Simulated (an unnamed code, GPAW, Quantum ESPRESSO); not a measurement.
# Bands by layer and vacuum level of monolayer ZrBr, part 6 of 6

How far below the vacuum do the levels of monolayer ZrBr lie, and where along the normal do they sit?

unnamed code, Quantum ESPRESSO 7.5 and GPAW 26.7.0; DFT, LDA, plane-wave PAW, default files, scalar-relativistic (the session's first sound run).

So far. Step 2 (The crystal that the slab is cut from): At the Fermi level the DOS is 3.56 states/eV a cell, and on the broadened curves Zr 4d holds 89 % of the total there. Step 4 (Layer-resolved bands, DOS and potential): The largest force component on a free atom is 0.098 eV/Å. The relaxation held a dispersion term that this run leaves out, so the two needn't agree; the term doesn't enter the levels.

## 9. The same cell in GPAW

This step: DFT, LDA, PAW datasets of GPAW, plane waves, scalar-relativistic (GPAW 26.7.0).

GPAW, with its own PAW datasets and plane waves, is a further check on the main run's cell.

File run.py:

```python
import json
import numpy as np
from ase import Atoms
from ase.parallel import paropen
from gpaw import GPAW, PW, FermiDirac, Mixer, MixerDif, setup_paths

atoms = Atoms(['Br', 'Zr', 'Zr', 'Br'],
              cell=[[3.454387, 0.0, 0.0], [-1.727194, 2.991587, 0.0], [0.0, 0.0, 21.341301]],
              scaled_positions=[[0.333333, 0.666667, 0.643654], [0.666667, 0.333333, 0.556315], [0.333333, 0.666667, 0.443685], [0.666667, 0.333333, 0.356346]],
              pbc=(True, True, True))
params = dict(mode=PW(420),
              xc='LDA',
              kpts={'size': (12, 12, 1), 'gamma': True},
              occupations=FermiDirac(0.05),
              nbands=-8,
              maxiter=200,
              txt='gs.txt',
              mixer=Mixer(0.05, 8, 80))
atoms.calc = calc = GPAW(**params)
atoms.get_potential_energy()
ef = calc.get_fermi_level()
nk, ns = len(calc.get_ibz_k_points()), calc.get_number_of_spins()
out = dict(free=atoms.get_potential_energy(force_consistent=True), ef=ef, nel=calc.get_number_of_electrons(), cell=atoms.cell[:], frac=atoms.get_scaled_positions(wrap=False),
           eig=[[calc.get_eigenvalues(k, s) for k in range(nk)] for s in range(ns)], forces=atoms.get_forces(apply_constraint=False))
out['v'] = calc.get_electrostatic_potential().mean(axis=(0, 1))
out['site_potential'] = calc.get_atomic_electrostatic_potentials()
dos = calc.dos(shift_fermi_level=False)
e = ef + np.arange(-30, 12, 0.05)
out['e'], out['dos'] = e - ef, dos.raw_dos(e, width=0.15)
kpts = [[0.333333, 0.333333, 0.0], [0.316667, 0.316667, 0.0], [0.3, 0.3, 0.0], [0.283333, 0.283333, 0.0], ..., [0.35, 0.3, 0.0]]  # list cut here
bands = calc.fixed_density(kpts=kpts, symmetry='off', txt='bands.txt', convergence={'bands': -2})
out['band_e'] = [[bands.get_eigenvalues(k, s) for k in range(len(kpts))] for s in range(ns)]
bands.write('bands.gpw', mode='all')
with paropen('out.json', 'w') as f:
    json.dump(out, f, default=lambda a: a.tolist())
```

Run with:

```
OMP_NUM_THREADS=1 mpirun -n 8 gpaw python run.py > run.log
```

Numbers of over 12 decimals in the logs are rounded to 6 here.

Log:

```text
__  _  _
 | _ |_)|_||  |
 |__||  | ||/\| - 26.7.0

units:  Angstrom and eV
cores:  8
OpenMP: True

Versions:

Paths:

Git-hashes:

OMP_NUM_THREADS: 1

Environment variables:
  GPAW_CPUPY:          False
  GPAW_DEBUG:          False
  GPAW_MPI_BACKEND:    cgpaw
  GPAW_MPI_OPTIONS:    None
  GPAW_NO_C_EXTENSION: False
  GPAW_NO_GPU_MPI:     False
  GPAW_TRACE:          False
  GPAW_USE_GPUS:       False

Input parameters:
  mode=PW(ecut=420.0),
  kpts=MonkhorstPack(size=(12, 12, 1), gamma=True),
  maxiter=200,
  mixer=Pulay(name='pulay', nmaxold=8, beta=0.05, weight=80, sigma=0.015, g_ss=None),
  nbands=-8,
  occupations=Occupations(name='fermi-dirac', width=0.05, fixmagmom=False),
  xc=XC(name='LDA')

Diagonalizing LCAO Hamiltonian
Converting LCAO to pw mode

        Br

           Zr

        Zr

           Br

Atoms  # Å, Bohr magnetons
|   | symbol |         x |        y |         z |    initial magnetic moments |
|---|--------|-----------|----------|-----------|-----------------------------|
| 0 |     Br | -0.000002 | 1.994392 | 13.736414 | ( 0.0000,  0.0000,  0.0000) |
| 1 |     Zr |  1.727195 | 0.997195 | 11.872486 | ( 0.0000,  0.0000,  0.0000) |
| 2 |     Zr | -0.000002 | 1.994392 |  9.468815 | ( 0.0000,  0.0000,  0.0000) |
| 3 |     Br |  1.727195 | 0.997195 |  7.604887 | ( 0.0000,  0.0000,  0.0000) |

Unit cell  # Å
| periodic |         x |        y |         z |   lengths |     angles |
|----------|-----------|----------|-----------|-----------|------------|
|      yes |  3.454387 | 0.000000 |  0.000000 |  3.454387 |  90.000000 |
|      yes | -1.727194 | 2.991587 |  0.000000 |  3.454387 |  90.000000 |
|      yes |  0.000000 | 0.000000 | 21.341301 | 21.341301 | 120.000006 |

Number of symmetries: 2
Symmetry operations  # r_c * U_cc + t_c -> r_c
|   | kind |            matrix            |
|---|------|------------------------------|
| 0 |  E   |  1, 0, 0,  0, 1, 0,  0, 0, 1 |
| 1 |  i   | -1, 0, 0,  0,-1, 0,  0, 0,-1 |

BZ-sampling:
  Number of BZ points: 144
  Number of IBZ points: 74

  Monkhorst-Pack size: [12, 12, 1]
  Monkhorst-Pack shift: [0.041667, 0.041667, 0.0]

K-points  # in reciprocal-cell coordinates
|     |                                coordinates |     weight |
|-----|--------------------------------------------|------------|
|   0 | ( -0.00000000,  -0.00000000,   0.00000000) | 0.00694444 |
|   1 | ( -0.00000000,   0.08333333,   0.00000000) | 0.01388889 |
|   2 | ( -0.00000000,   0.16666667,   0.00000000) | 0.01388889 |
|   3 | ( -0.00000000,   0.25000000,   0.00000000) | 0.01388889 |
|   4 | ( -0.00000000,   0.33333333,   0.00000000) | 0.01388889 |
|   5 | ( -0.00000000,   0.41666667,   0.00000000) | 0.01388889 |
|   6 | ( -0.00000000,   0.50000000,   0.00000000) | 0.00694444 |
|   7 | (  0.08333333,  -0.41666667,   0.00000000) | 0.01388889 |
|   8 | (  0.08333333,  -0.33333333,   0.00000000) | 0.01388889 |
|   9 | (  0.08333333,  -0.25000000,   0.00000000) | 0.01388889 |
| ... |                                            |            |
|  73 | (  0.50000000,   0.50000000,   0.00000000) | 0.00694444 |

Plane wave coefficients: 4339
Cutoff: 420.0 eV

Spin-components: 1 (collinear spins)
Bands:           27
Projectors:      22
Spin-degeneracy: 2
Datatype:        complex128

  Storage: CPU
  Wave functions: 136_535_328 bytes (17_066_916 per core)
  Projectors: 121_364_736 bytes (15_170_592 per core)

Parallelization:
  kpt:    8
  domain: 1
  band:   1

Density:
  Valence electrons: 38.0
  Components: 1
  Grid points: [ 18  18 105]
  Charge: 0.0  # |e|

Potential:
  Grid points: [ 18  18 105]

species:
  Br:
    name:    Bromine
    Z:       35.0
    valence: 7
    core:    28
    charge:  0.0  # [|e|]
    file:    Br.LDA.gz
    compensation charges:
      type: gauss
      rc: 0.35  # [Å]
      lmax: 2
    cutoffs:
      filter: 1.98  # [Å]
      core: 2.38  # [Å]
    projectors
    | kind |    occ | energy [eV] | rcut [Å] |
    |------|--------|-------------|----------|
    |   4s |  2.000 |     -20.306 |    1.111 |
    |   4p |  5.000 |      -8.003 |    1.111 |
    |    s |        |       6.906 |    1.111 |
    |    p |        |      19.208 |    1.111 |
    |    d |        |       0.000 |    1.111 |

    Using partial waves for Br as LCAO basis

  Zr:
    name:    Zirconium
    Z:       40.0
    valence: 12
    core:    28
    charge:  0.0  # [|e|]
    file:    Zr.LDA.gz
    compensation charges:
      type: gauss
      rc: 0.40  # [Å]
      lmax: 2
    cutoffs:
      filter: 2.39  # [Å]
      core: 1.59  # [Å]
    projectors
    | kind |    occ | energy [eV] | rcut [Å] |
    |------|--------|-------------|----------|
    |   4s |  2.000 |     -54.491 |    1.323 |
    |   5s |  2.000 |      -4.587 |    1.323 |
    |   4p |  6.000 |     -32.510 |    1.334 |
    |   5p |  0.000 |      -1.548 |    1.334 |
    |   4d |  2.000 |      -3.736 |    1.244 |
    |    d |        |      23.475 |    1.244 |

    Using partial waves for Zr as LCAO basis

Reference energy: -337198.214168  # eV

eigensolver:
  PPCG
  Converge bands: occupied
  niter=2

density mixing:
  Pulay-Mixer
  Linear mixing parameters: 0.05
  Old densities: 8
  Fourier metric: weight=80, sigma=0.015

occupation numbers:
  Fermi-Dirac:
    width: 0.0500  # eV

poisson solver:
  ecut: 3360.0  # eV

xc functional:
  name: None

convergence criteria:
- Maximum [total energy] change in last 3 cyles: 0.0005 eV / valence electron
- Maximum integral of absolute [dens]ity change: 0.0001 electrons / valence electron
- Maximum integral of absolute [eigenst]ate change: 4e-08 eV^2 / valence electron
maximum number of iterations: 200

SCF iterations
|iter     |      energy | eigst |  dens |
|---------|-------------|-------|-------|
|iter:   1|  -25.813233 | -0.12 |       |
|iter:   2|  -25.207081 | -1.43 | -1.19 |
|iter:   3|  -24.604145 | -1.37 | -1.27 |
|iter:   4|  -24.502739 | -1.75 | -1.46 |
|iter:   5|  -24.437672 | -2.07 | -1.65 |
|iter:   6|  -24.438854 | -2.92 | -1.94 |
|iter:   7|  -24.436165c| -2.45 | -2.06 |
|iter:   8|  -24.436039c| -3.24 | -2.44 |
|iter:   9|  -24.435436c| -3.45 | -2.65 |
|iter:  10|  -24.435462c| -5.27 | -3.05 |
|iter:  11|  -24.435235c| -4.56 | -3.07 |
|iter:  12|  -24.435235c| -6.49 | -4.03c|
|iter:  13|  -24.435235c| -6.83 | -4.06c|
|iter:  14|  -24.435235c| -7.47c| -4.28c|

Converged in 14 steps
Energy contributions relative to reference atoms: (reference = -337198.214168)

Energy contributions:
  Kinetic:          18.682781
  Coulomb:         -19.516026
  Zero:              0.456599
  External:          0.000000
  Xc:              -24.048072
  Entropy:          -0.021035
  Spinorbit:         0.000000
  ----------------------------
  Free energy:     -24.445753
  Extrapolated:    -24.435235

dipole moment: (-0.000002, -0.000004, -0.000028)  # |e|*Ang

Fermi level: 0.737
Eigenvalues  # (at kpt = [-0.000, -0.000, 0.000])
| band index |      eig [eV] | occ [0-2] |
|------------|---------------|-----------|
|          0 |       -48.282 |     2.000 |
|        ... |               |           |
|         10 |        -5.446 |     2.000 |
|         11 |        -5.059 |     2.000 |
|         12 |        -2.377 |     2.000 |
|         13 |        -2.377 |     2.000 |
|         14 |        -2.291 |     2.000 |
|         15 |        -2.291 |     2.000 |
|         16 |        -1.364 |     2.000 |
|         17 |        -0.715 |     2.000 |
|         18 |         1.220 |     0.000 |
|         19 |         1.220 |     0.000 |
|         20 |         1.636 |     0.000 |
|         21 |         1.746 |     0.000 |
|         22 |         1.746 |     0.000 |
|         23 |         3.531 |     0.000 |
|         24 |         3.531 |     0.000 |
|         25 |         3.752 |     0.000 |
|         26 |         3.752 |     0.000 |

No gap
No difference between direct/indirect transitions

Forces  # eV/Ang
|        x |        y |        z |
|----------|----------|----------|
|  0.00001 | -0.00001 |  0.08192 |  # Br   0
| -0.00002 |  0.00001 |  0.05969 |  # Zr   1
|  0.00002 | -0.00001 | -0.05969 |  # Zr   2
| -0.00001 |  0.00001 | -0.08192 |  # Br   3

```

This step gave:

```yaml
free_energy: -24.45 eV
fermi_energy: 0.7371 eV
work_function_upper_face: 4.286 eV
work_function_lower_face: 4.286 eV
dos_at_the_fermi_level: 2.458 states/eV/cell
```

A(k,E), total over k along the path and E. Zero: Fermi level.

Values in eV⁻¹, 12 rows by 16 columns, each cell a mean:
```
0.6 1.9 1.9 1.5 1.7 1.9 1.9 1.9 1.7 1.7 2.9 0.9 0.2 0.3 0.5 0.4
0.3 0.2 0.4 1.4 2.1 1.7 0.7 1.2 2.1 1.8 0.8 1.0 1.0 0.9 0.3 0.3
2.0 2.0 1.5 1.2 1.4 3.0 4.5 3.8 1.9 1.2 1.2 1.2 1.2 1.3 1.9 1.9
0.7 0.6 1.4 2.1 2.0 0.9 0.3 0.5 1.6 2.0 1.1 0.2 0.1 0.2 0.3 0.6
2.4 2.5 1.8 1.3 1.2 1.1 0.9 1.0 1.1 1.2 1.7 2.2 2.3 2.7 2.8 2.5
0.2 0.3 0.8 1.0 1.1 1.2 1.4 1.3 1.1 1.1 1.1 1.0 1.0 0.5 0.2 0.2
0.1 0.1 0.1 0.1 0.6 2.1 3.7 2.9 1.5 0.5 0.2 0.1 0.1 0.1 0.1 0.1
0.1 0.1 0.5 1.9 2.1 2.2 0.6 1.5 2.0 1.8 2.0 2.0 2.0 1.2 0.1 0.1
2.1 3.2 3.3 1.3 1.7 0.2 0.1 0.1 1.0 1.5 0.9 1.6 1.9 2.9 3.5 2.2
3.3 1.5 2.2 3.2 2.1 1.4 1.1 1.2 1.9 2.8 2.7 0.7 0.5 0.4 0.9 3.2
1.0 1.7 0.7 0.1 0.2 0.7 1.1 1.0 0.3 0.1 0.8 2.0 2.0 2.0 2.0 1.1
0.1 0.1 0.0 0.0 0.0 0.0 0.0 0.0 0.0 0.0 0.0 0.1 0.2 0.2 0.1 0.1
```
Columns: k along the path (Å⁻¹) from 0 to 2.87; rows upwards: E (eV) from -7.7 to 2.86.

Peaks of A(k,E) at the labelled points: for each region the eleven nearest the zero at most, each over 6 % of that point's highest, and the highest may be left out; weight and spread sum the levels within three half widths or 0.3 eV, so near peaks share levels. Peaks of the spectral function, the first 40 of 63 rows:

```csv
point,weight on,E (eV),A (1/eV),weight near the peak,rms spread of levels (eV)
K,total,-5.88,7.263,4,0.145
K,total,-5.6,8.63,3,0.118
K,total,-4.78,8.03,2,0
K,total,-1.38,4.107,1,0
K,total,-0.68,8.001,2,0
K,total,0.94,6.17,2,0.044
K,top,-5.88,3.526,1.946,0.145
K,top,-5.6,4.202,1.464,0.118
K,top,-4.78,3.721,0.927,0
K,top,-1.38,0.321,0.076,0
K,top,-0.68,0.882,0.219,0
K,top,0.92,1.569,0.504,0.044
K,middle,-4.78,0.588,0.146,0
K,middle,-1.38,3.465,0.848,0
K,middle,-0.68,6.238,1.562,0
K,middle,0.96,3.102,0.993,0.044
Γ,total,-6.18,4.154,1,0
Γ,total,-5.8,4.155,1,0
Γ,total,-3.08,12.39,4,0.043
Γ,total,-2.1,4.167,1,0
Γ,total,-1.46,4.074,1,0
Γ,total,0.48,8.294,2,0
Γ,total,1,9.604,3,0.052
Γ,total,2.8,7.956,2,0
Γ,top,-6.18,1.572,0.376,0
Γ,top,-5.8,1.772,0.429,0
Γ,top,-3.06,5.817,1.881,0.043
Γ,top,-2.1,0.846,0.195,0
Γ,top,-1.46,0.864,0.21,0
Γ,top,0.48,1.471,0.352,0
Γ,top,1,1.814,0.593,0.054
Γ,top,2.8,2.054,0.517,0
Γ,middle,-6.18,1.011,0.247,0
Γ,middle,-5.8,0.611,0.142,0
Γ,middle,-3.1,0.798,0.238,0.042
Γ,middle,-2.1,2.475,0.609,0
Γ,middle,-1.46,2.345,0.58,0
Γ,middle,0.48,5.352,1.297,0
Γ,middle,1,5.975,1.814,0.05
Γ,middle,2.8,3.848,0.967,0
```

From the Fermi level. The planar mean, electrostatic potential by z:

```csv
z (Å),"planar mean, electrostatic potential (eV)"
0.0,4.29
0.5,4.29
1.0,4.29
1.5,4.29
2.0,4.29
2.5,4.29
3.0,4.29
3.5,4.29
4.0,4.28
4.5,4.28
5.0,4.27
5.5,4.22
6.0,3.96
6.5,2.68
7.0,-3.19
7.5,-15.5
8.0,-9.73
8.5,-3.86
9.0,-11.2
9.5,-19.0
10.0,-8.43
10.5,-0.614
11.0,-2.00
11.5,-12.6
12.0,-18.5
12.5,-7.60
13.0,-4.14
13.5,-13.5
14.0,-12.2
14.5,-0.424
15.0,3.31
15.5,4.08
16.0,4.24
16.5,4.28
17.0,4.28
17.5,4.29
18.0,4.29
18.5,4.29
19.0,4.29
19.5,4.29
20.0,4.29
20.5,4.29
21.0,4.29
```

The DOS has structure finer than the step of the table below, so its rows give means over 0.5 eV, whole bins alone (the curve runs from -18.3 to 2.5 eV). Peaks (eV: height): -16.30: 7.50, -6.10: 4.04, -5.00: 8.13, -3.90: 3.56, -1.00: 4.5, 0.90: 4.98.

The DOS by E, zero at the Fermi level; means over each step:

```csv
E (eV),DOS (states/eV/cell)
-18.0,0
-17.5,0.00340
-17.0,1.28
-16.5,5.05
-16.0,1.66
-15.5,5.0e-5
-15.0,0
-14.5,0
-14.0,0
-13.5,0
-13.0,0
-12.5,0
-12.0,0
-11.5,0
-11.0,0
-10.5,0
-10.0,0
-9.5,0
-9.0,0
-8.5,0
-8.0,0
-7.5,0
-7.0,0.0594
-6.5,2.05
-6.0,3.40
-5.5,3.27
-5.0,6.44
-4.5,2.55
-4.0,3.09
-3.5,2.43
-3.0,0.718
-2.5,0.00620
-2.0,1.19
-1.5,3.81
-1.0,4.20
-0.5,2.01
0.0,2.04
0.5,2.66
1.0,3.96
1.5,1.66
2.0,1.65
```

Levels are drawn here with a half width of 0.08 eV, so heights of A(k,E) don't compare between steps with other widths.

## 10. Cross-check between programs

Each program ran the same cell and functional with its own potentials and basis. Levels are from each run's zero of energy.

```csv
quantity,unnamed code,QE,GPAW
"work function, upper face (eV)",4.29,4.29,4.29
level at K (eV),-1.38,-1.39,-1.38
level at K (eV),-0.69,-0.69,-0.69
level at K (eV),0.91,0.91,0.91
level at K (eV),0.99,0.99,0.99
level at Γ (eV),-1.45,-1.46,-1.45
level at Γ (eV),0.48,0.48,0.48
level at Γ (eV),0.90,0.90,0.90
level at Γ (eV),1.01,1.01,1.01
level at M (eV),-1.24,-1.25,-1.24
level at M (eV),-1.11,-1.12,-1.11
level at M (eV),0.77,0.77,0.77
level at M (eV),1.35,1.35,1.34
```

## 11. Summary of results

```json
{"work function": "4.29 eV", "Zr 4d centre of the filled part above −10 eV, from the plotted curve, layer 3": "-1.98 eV"}
```

**Reading.** The Fermi level of monolayer ZrBr lies 4.29 eV below the vacuum. At 21.2 eV the valence spectrum has its highest listed peaks within 10.8 eV at 0.1 eV (Zr 4d), 1.0 eV (Zr 4d), 3.9 eV (Br 4p), 5.0 eV (Br 4p) and 6.0 eV (Br 4p). At 1486.7 eV the valence spectrum has its highest listed peaks within 13 eV at 1.0 eV (Zr 4d), 4.0 eV (Br 4p), 5.0 eV (Br 4p) and 6.0 eV (Br 4p), and the deeper Zr 4p line at 27.1 eV is higher still (without the spin–orbit splitting that a measurement shows). The shell named is the one with most of the intensity, cross sections included, not always the one with most states there. In the main run, from 1486.7 eV towards hard X-rays the Br 4s share grows by 10 points, as its cross section falls more slowly with photon energy than those of the shells it gains on. The plane-wave programs agree on the work function, upper face to 0.01 eV. Over the 12 levels in this table, those of QE differ from the unnamed code's by 0.002 eV on average and 0.004 eV at most, matching each to the nearest level within 0.3 eV. Over the 12 levels in this table, those of GPAW differ from the unnamed code's by 0.002 eV on average and 0.004 eV at most, matching each to the nearest level within 0.3 eV. The structure comes from a computed Materials Project entry, not from a measurement. The in-plane lattice is the parent's, not this functional's own. Small or evenly spaced maxima in the DOS and spectra can be ripples of the k-mesh.

[Logs are printed without paths, hosts, clocks, repeated set-up lines and the standing remarks that a program may print on its own settings, such as how far it seeks lower states.]

[Hosts, paths, dates, database ids (printed as entryN), source tags and the programs' standing remarks are cut or masked in the printed files.]

[Maps of the electrostatic potential energy from the unnamed code leave out the sawtooth potential of an applied field or a dipole correction, so their vacuum need not be flat; work functions include it.]
